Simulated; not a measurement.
**ZnSb (Pbca): the HSE06 gap against the k mesh of the hybrid**

Wanted: the cheapest k mesh of the hybrid that holds the HSE06 gap of ZnSb (Pbca).

Method: DFT, HSE06, plane waves, PAW, in the unnamed code.

### Step 1. The starting structure

The structure is orthorhombic, space group Pbca (No. 61). The conventional cell has a = 6.218 Å, b = 7.741 Å, c = 8.115 Å, α = 90.00°, β = 90.00°, γ = 90.00°. Zn has 4 Sb at 2.64 to 2.94 Å and 1 Zn at 2.82 Å nearest. Sb has 4 Zn at 2.64 to 2.94 Å and 1 Sb at 2.81 Å nearest. Farther neighbours are not listed.

The cell and positions come from the Crystallography Open Database and are kept as given unless a step says otherwise. Spin-orbit coupling is left out unless a step names it. The default PAW set here is soft_2. Its files were made with PBE.

### Step 2. k mesh of the hybrid: 2×2×2

Input file input.yaml:

```yaml
crystal:
  lattice:
    - [6.218, 0.0, 0.0]
    - [0.0, 7.741, 0.0]
    - [0.0, 0.0, 8.115]
  atoms:
    - { symbol: Zn, position: [0.4539, 0.1115, 0.8673] }
    - { symbol: Zn, position: [0.0461, 0.8885, 0.3673] }
    - { symbol: Zn, position: [0.9539, 0.3885, 0.1327] }
    - { symbol: Zn, position: [0.5461, 0.6115, 0.6327] }
    - { symbol: Zn, position: [0.5461, 0.8885, 0.1327] }
    - { symbol: Zn, position: [0.9539, 0.1115, 0.6327] }
    - { symbol: Zn, position: [0.0461, 0.6115, 0.8673] }
    - { symbol: Zn, position: [0.4539, 0.3885, 0.3673] }
    - { symbol: Sb, position: [0.142, 0.0841, 0.1083] }
    - { symbol: Sb, position: [0.358, 0.9159, 0.6083] }
    - { symbol: Sb, position: [0.642, 0.4159, 0.8917] }
    - { symbol: Sb, position: [0.858, 0.5841, 0.3917] }
    - { symbol: Sb, position: [0.858, 0.9159, 0.8917] }
    - { symbol: Sb, position: [0.642, 0.0841, 0.3917] }
    - { symbol: Sb, position: [0.358, 0.5841, 0.1083] }
    - { symbol: Sb, position: [0.142, 0.4159, 0.6083] }
kpoints:
  mp_grid: { grid: [2, 2, 2] }
  band_path:
    path:
      - [0.0, 0.0, 0.0]
      - [0.5, 0.0, 0.0]
      - [0.5, 0.5, 0.0]
      - [0.0, 0.5, 0.0]
      - [0.0, 0.0, 0.5]
      - [0.5, 0.0, 0.5]
      - [0.5, 0.5, 0.5]
      - [0.0, 0.5, 0.5]
      - [0.4, 0.0, 0.0]
      - [0.0, 0.0, 0.35]
      - [0.45, 0.0, 0.0]
    npoints: 1
hamiltonian:
  xc: hse06
scf:
  occupations: { method: fixed }
  n_extra_bands: 9
output:
  eigenvalues: true
```

The run is started by

```console
$ dft run input.yaml --threads 24 --pin off --max-ram 82944MiB --backend cuda --events-out ev --progress --plain --runs-dir out --devices 1 --max-vram 78GiB
```

Numbers of over 12 decimals in the logs are rounded to 6 here.

Output:

```text
scf.n_extra_bands = 9 over 108 filled bands (N_el = 216.0): the run solves 117 bands
GPUs: using 1 of 1 available (devices: 1).
Engine: dft, aarch64-unknown-linux-gnu
Pseudopotentials: kind: paw
Pseudopotential: Zn, paw, valence charge 12, recommended cutoff 420 eV (normal), Zn.paw
Pseudopotential: Sb, paw, valence charge 15, recommended cutoff 420 eV (normal), Sb.paw
Functional definition: HSE06
  parameter a = 0.25
  parameter omega = 0.11/bohr
  exchange = pbe_x - a*pbe_x_sr(omega) + a*exact_x_sr(omega)
  correlation = pbe_c
davidson cushion auto → on  (no smearing: the cushion is to keep the highest requested band from converging to the state above it; pin scf.eigensolver.cushion to override)
[...]
Crystal: 16 atoms, lattice volume = 390.604 Å³
Basis set: ecut = 420 eV, 7639 PW (Γ)
Bands: 117, of which v1, the nominal top of the filled ones, is band 108 counted from 1 (107 counted from 0)
Symmetry: 8 space group operations
Space group: Pbca (ITA 61), of the structure as read, at distance tolerance 7.3e-5 Å
k-points: 8
Non-local potential: Zn, projectors of the file, l = 0: 2, l = 1: 2, l = 2: 3, l = 3: 1
Non-local potential: Sb, projectors of the file, l = 0: 2, l = 1: 2, l = 2: 2, l = 3: 2
PAW form: soft (Blöchl's): semilocal exchange-correlation on the pseudo side does not see the compensation charge
PAW frozen core: Zn, regenerated for the run's functional, and the local potential with it (the file was generated under x = pbe(κ = 0.804, μ = 0.219515), c = pbe(β = 0.066725))
PAW frozen core: Sb, regenerated for the run's functional, and the local potential with it (the file was generated under x = pbe(κ = 0.804, μ = 0.219515), c = pbe(β = 0.066725))
PAW one-centre angular grid: Zn, 590 points (default); XC on 64 Gauss nodes
PAW one-centre angular grid: Sb, 590 points (default); XC on 64 Gauss nodes
Initial density: superposition of atomic densities (neutral atoms: chi_scale 0, normalization atom), corrected by the library's trained network
Initial wavefunctions: pseudopotential atomic-orbital guess
[...]
Functional: x = pbe(κ = 0.804, μ = 0.219515), c = pbe(β = 0.066725), warm-up for x = pbe(κ = 0.804, μ = 0.219515) + 0.25 (exact − pbe) at short range (hse, ω = 0.207870 Å⁻¹), c = pbe(β = 0.066725); HSE06 as pw.x's `hse` composes it (authors' and Libxc's form: `xc: wpbeh`)
SCF iter   1: F=—  HF=-78427.732017 eV  |F-HF|=—  |Δ(HF+E_count)|=         —  Δρ=2.26e-3  dr2=1.34e-2  ethr=1.77e-3  ⟨swp⟩=9.4  Hψ=4074  notcnv=0
preconditioner: auto → none  [insulator: Δε(μ)=0.389 eV  Ē_g=8.026 eV  n_scr=100 (ndim 8)  ℏωp=21.9 eV  f_vac=0.007]
SCF iter   2: F=—  HF=-78427.736512 eV  |F-HF|=—  |Δ(HF+E_count)|=   4.50e-3  Δρ=1.48e-3  dr2=5.74e-3  ethr=6.19e-6  ⟨swp⟩=6.1  Hψ=3566  notcnv=0  defer=2
[...]
SCF iter   5: F=-78427.734698 eV  HF=-78427.734697 eV  |F-HF|=9.36e-7  |Δ(HF+E_count)|=   2.05e-5  Δρ=2.43e-5  dr2=1.33e-6  ethr=1.02e-8  ⟨swp⟩=3.9  Hψ=2794  notcnv=0
SCF 1 stopped early in 5 iterations: F = -78427.734698 eV  dr2 = 1.33e-6
  greatest PAW one-centre occupation: 0.995 electrons in one spin orbital (limit 2), on the Sb atom at site 10 (counted from 0), in its partial waves of l = 2
[...]
Exchange kernel: α = 0.2500, screened, ω = 0.2079 Å⁻¹, Wigner–Seitz truncation, v(0) = 1018.7086 eV·Å³, q-mesh 2×2×2, nearest image of the exchange supercell L = 12.44 Å, pair-density grid 30×36×40, without the augmentation charges, whose exchange is taken in its separable form by FFT convolution over the k-point mesh (sized by the pseudopotential files, 45×54×60 at the most), smooth part of the exact exchange by density-matrix convolution in up to 5.48 GiB of GPU memory as planned if the GPU has room (build and FFT work areas not counted)
Frozen-core exchange: fock
SCF iter   1: F=—  HF=-78462.438573 eV  |F-HF|=—  |Δ(HF+E_count)|=         —  Δρ=2.02e-2  dr2=8.26e-1  ethr=6.17e-9  ⟨swp⟩=11.2  Hψ=7657  notcnv=0
preconditioner: auto → none  [insulator: Δε(μ)=0.859 eV  Ē_g=10.241 eV  n_scr=100 (ndim 8)  ℏωp=21.9 eV  f_vac=0.007]
[...]
hybrid outer 1: dexx = +1.267e-1 eV, tail = 5.88e-4 eV
[...]
SCF 3 converged in 5 iterations: F = -78462.268867 eV  dr2 = 6.03e-8
hybrid outer 2: dexx = +1.224e-5 eV, tail = 3.68e-7 eV, Δε = 4.57e-3 eV (about 1.61e-4 eV left of the loop's levels)
[...]
--- Band table (eV; the first three rows and the last of 8) ---
  k-point 0: bands = ["-22.3982", "-22.3980", "-22.3930", "-22.3929", "-22.2854", "-22.2852", "-22.2850", "-22.2847", "-22.2678", "-22.2647", "-22.2638", "-22.2610", "-22.2126", "-22.2119", "-22.2117", "-22.2117", "-22.1962", "-22.1931", "-22.1911", "-22.1895", "-22.1870", "-22.1868", "-22.1867", "-22.1847", "-22.1840", "-22.1834", "-22.1825", "-22.1821", "-22.1817", "-22.1778", "-22.1734", "-22.1717", "-22.1692", "- [...]
  k-point 1: bands = ["-22.3956", "-22.3956", "-22.3956", "-22.3956", "-22.2853", "-22.2853", "-22.2848", "-22.2848", "-22.2659", "-22.2659", "-22.2630", "-22.2630", "-22.2121", "-22.2121", "-22.2118", "-22.2118", "-22.1939", "-22.1939", "-22.1912", "-22.1912", "-22.1865", "-22.1865", "-22.1844", "-22.1844", "-22.1844", "-22.1844", "-22.1840", "-22.1840", "-22.1770", "-22.1770", "-22.1750", "-22.1750", "-22.1681", "- [...]
  k-point 2: bands = ["-22.3981", "-22.3981", "-22.3930", "-22.3930", "-22.2852", "-22.2852", "-22.2850", "-22.2850", "-22.2663", "-22.2663", "-22.2624", "-22.2624", "-22.2123", "-22.2123", "-22.2117", "-22.2117", "-22.1946", "-22.1946", "-22.1899", "-22.1899", "-22.1873", "-22.1873", "-22.1853", "-22.1853", "-22.1847", "-22.1847", "-22.1816", "-22.1816", "-22.1798", "-22.1798", "-22.1725", "-22.1725", "-22.1685", "- [...]
  k-point 7: bands = ["-22.3954", "-22.3954", "-22.3954", "-22.3954", "-22.2852", "-22.2852", "-22.2852", "-22.2852", "-22.2642", "-22.2642", "-22.2642", "-22.2642", "-22.2119", "-22.2119", "-22.2119", "-22.2119", "-22.1925", "-22.1925", "-22.1925", "-22.1925", "-22.1848", "-22.1848", "-22.1848", "-22.1848", "-22.1847", "-22.1847", "-22.1847", "-22.1847", "-22.1763", "-22.1763", "-22.1763", "-22.1763", "-22.1679", "- [...]
```

The job ended after 18 s (1 × NVIDIA GB200 (shared by 2 runs) with 24 threads of Arm Neoverse V2, shared host; peak memory 2.2 GiB).

This step gave:

```
gap                     : 0.6740 eV
valence top at          : k = (0.450, 0.000, 0.000)
conduction bottom at    : k = (0.000, 0.000, 0.350)
least direct gap        : 1.090 eV
exact-exchange fraction : 0.25
```

The gap is indirect, with the least direct gap 0.42 eV higher.

### Step 3. k mesh of the hybrid: 4×2×2

Changes to input.yaml since step 2:

```diff
@@ -23,3 +23,3 @@
 kpoints:
-  mp_grid: { grid: [2, 2, 2] }
+  mp_grid: { grid: [4, 2, 2] }
   band_path:
```

Output:

```text
[...]
GPUs: using 1 of 1 available (devices: 1).
[...]
Crystal: 16 atoms, lattice volume = 390.604 Å³
Basis set: ecut = 420 eV, 7639 PW (Γ)
Bands: 117, of which v1, the nominal top of the filled ones, is band 108 counted from 1 (107 counted from 0)
Symmetry: 8 space group operations
[...]
k-points: 12 of 16
[...]
SCF 1 stopped early in 5 iterations: F = -78428.266581 eV  dr2 = 1.74e-6
[...]
Frozen-core exchange: fock
SCF iter   1: F=—  HF=-78462.941209 eV  |F-HF|=—  |Δ(HF+E_count)|=         —  Δρ=2.02e-2  dr2=8.24e-1  ethr=8.05e-9  ⟨swp⟩=10.9  Hψ=11423  notcnv=0
[...]
hybrid outer 1: dexx = +1.225e-1 eV, tail = 5.73e-4 eV
[...]
SCF 3 converged in 5 iterations: F = -78462.768730 eV  dr2 = 4.97e-8
[...]
--- Band table (eV; the first three rows and the last of 12) ---
[...]
```

The job ended after 25 s (1 × NVIDIA GB200 (shared by 2 runs) with 24 threads; peak memory 3 GiB; 4.6 min of CPU time).

Numbers from this step:

```
gap                  : 0.6651 eV
valence top at       : k = (0.450, 0.000, 0.000)
conduction bottom at : k = (0.000, 0.000, 0.350)
least direct gap     : 1.077 eV
```

The gap is 0.665 eV, −0.009 eV from the run before at this level.

### Step 4. The series

Differences are against the last row; a negative gap means that bands overlap, and a run with a band path holds that path's time. Times are wall times on 1 × NVIDIA GB200 (shared by 2 runs) with 24 threads of Arm Neoverse V2, shared host, good to a factor of about two.

| k mesh of the hybrid | gap (eV) | direct gap (eV) | gap error (eV) | energy error (meV/atom) | irreducible k | time |
| --- | --- | --- | --- | --- | --- | --- |
| 2×2×2 | 0.674 | 1.090 | +0.009 | +31.2 | 8 | 18 s |
| 4×2×2 | 0.665 | 1.077 | +0.000 | +0.0 | 12 | 25 s |

### Step 5. What came out

| Property | Result |
| --- | --- |
| 2×2×2 | 0.674 eV |
| 4×2×2 | 0.665 eV |

What this shows: The gap holds to 0.02 eV from 2×2×2 on, the cheapest setting tried. At 2×2×2 the gap is off by +0.009 eV and the energy by +31 meV/atom. The gap is read over the mesh and added points near the edges, so meshes differ mainly through the density and, for a hybrid, the exchange operator.

[Paths, hosts, dates, memory and timing lines, banners, echoed tables and standing remarks are left out of the program output.]

[Logs are printed without paths, hosts, clocks, repeated set-up lines and the standing remarks that a program may print on its own settings, such as how far it seeks lower states.]

[Runs of the session that timed out or met a known fault of the program may be left out.]

[Cells called generated may have been cut or substituted from an entry of the Crystallography Open Database or the Materials Project.]

[Hosts, paths, dates, database ids (printed as entryN), source tags and the programs' standing remarks are cut or masked in the printed files.]
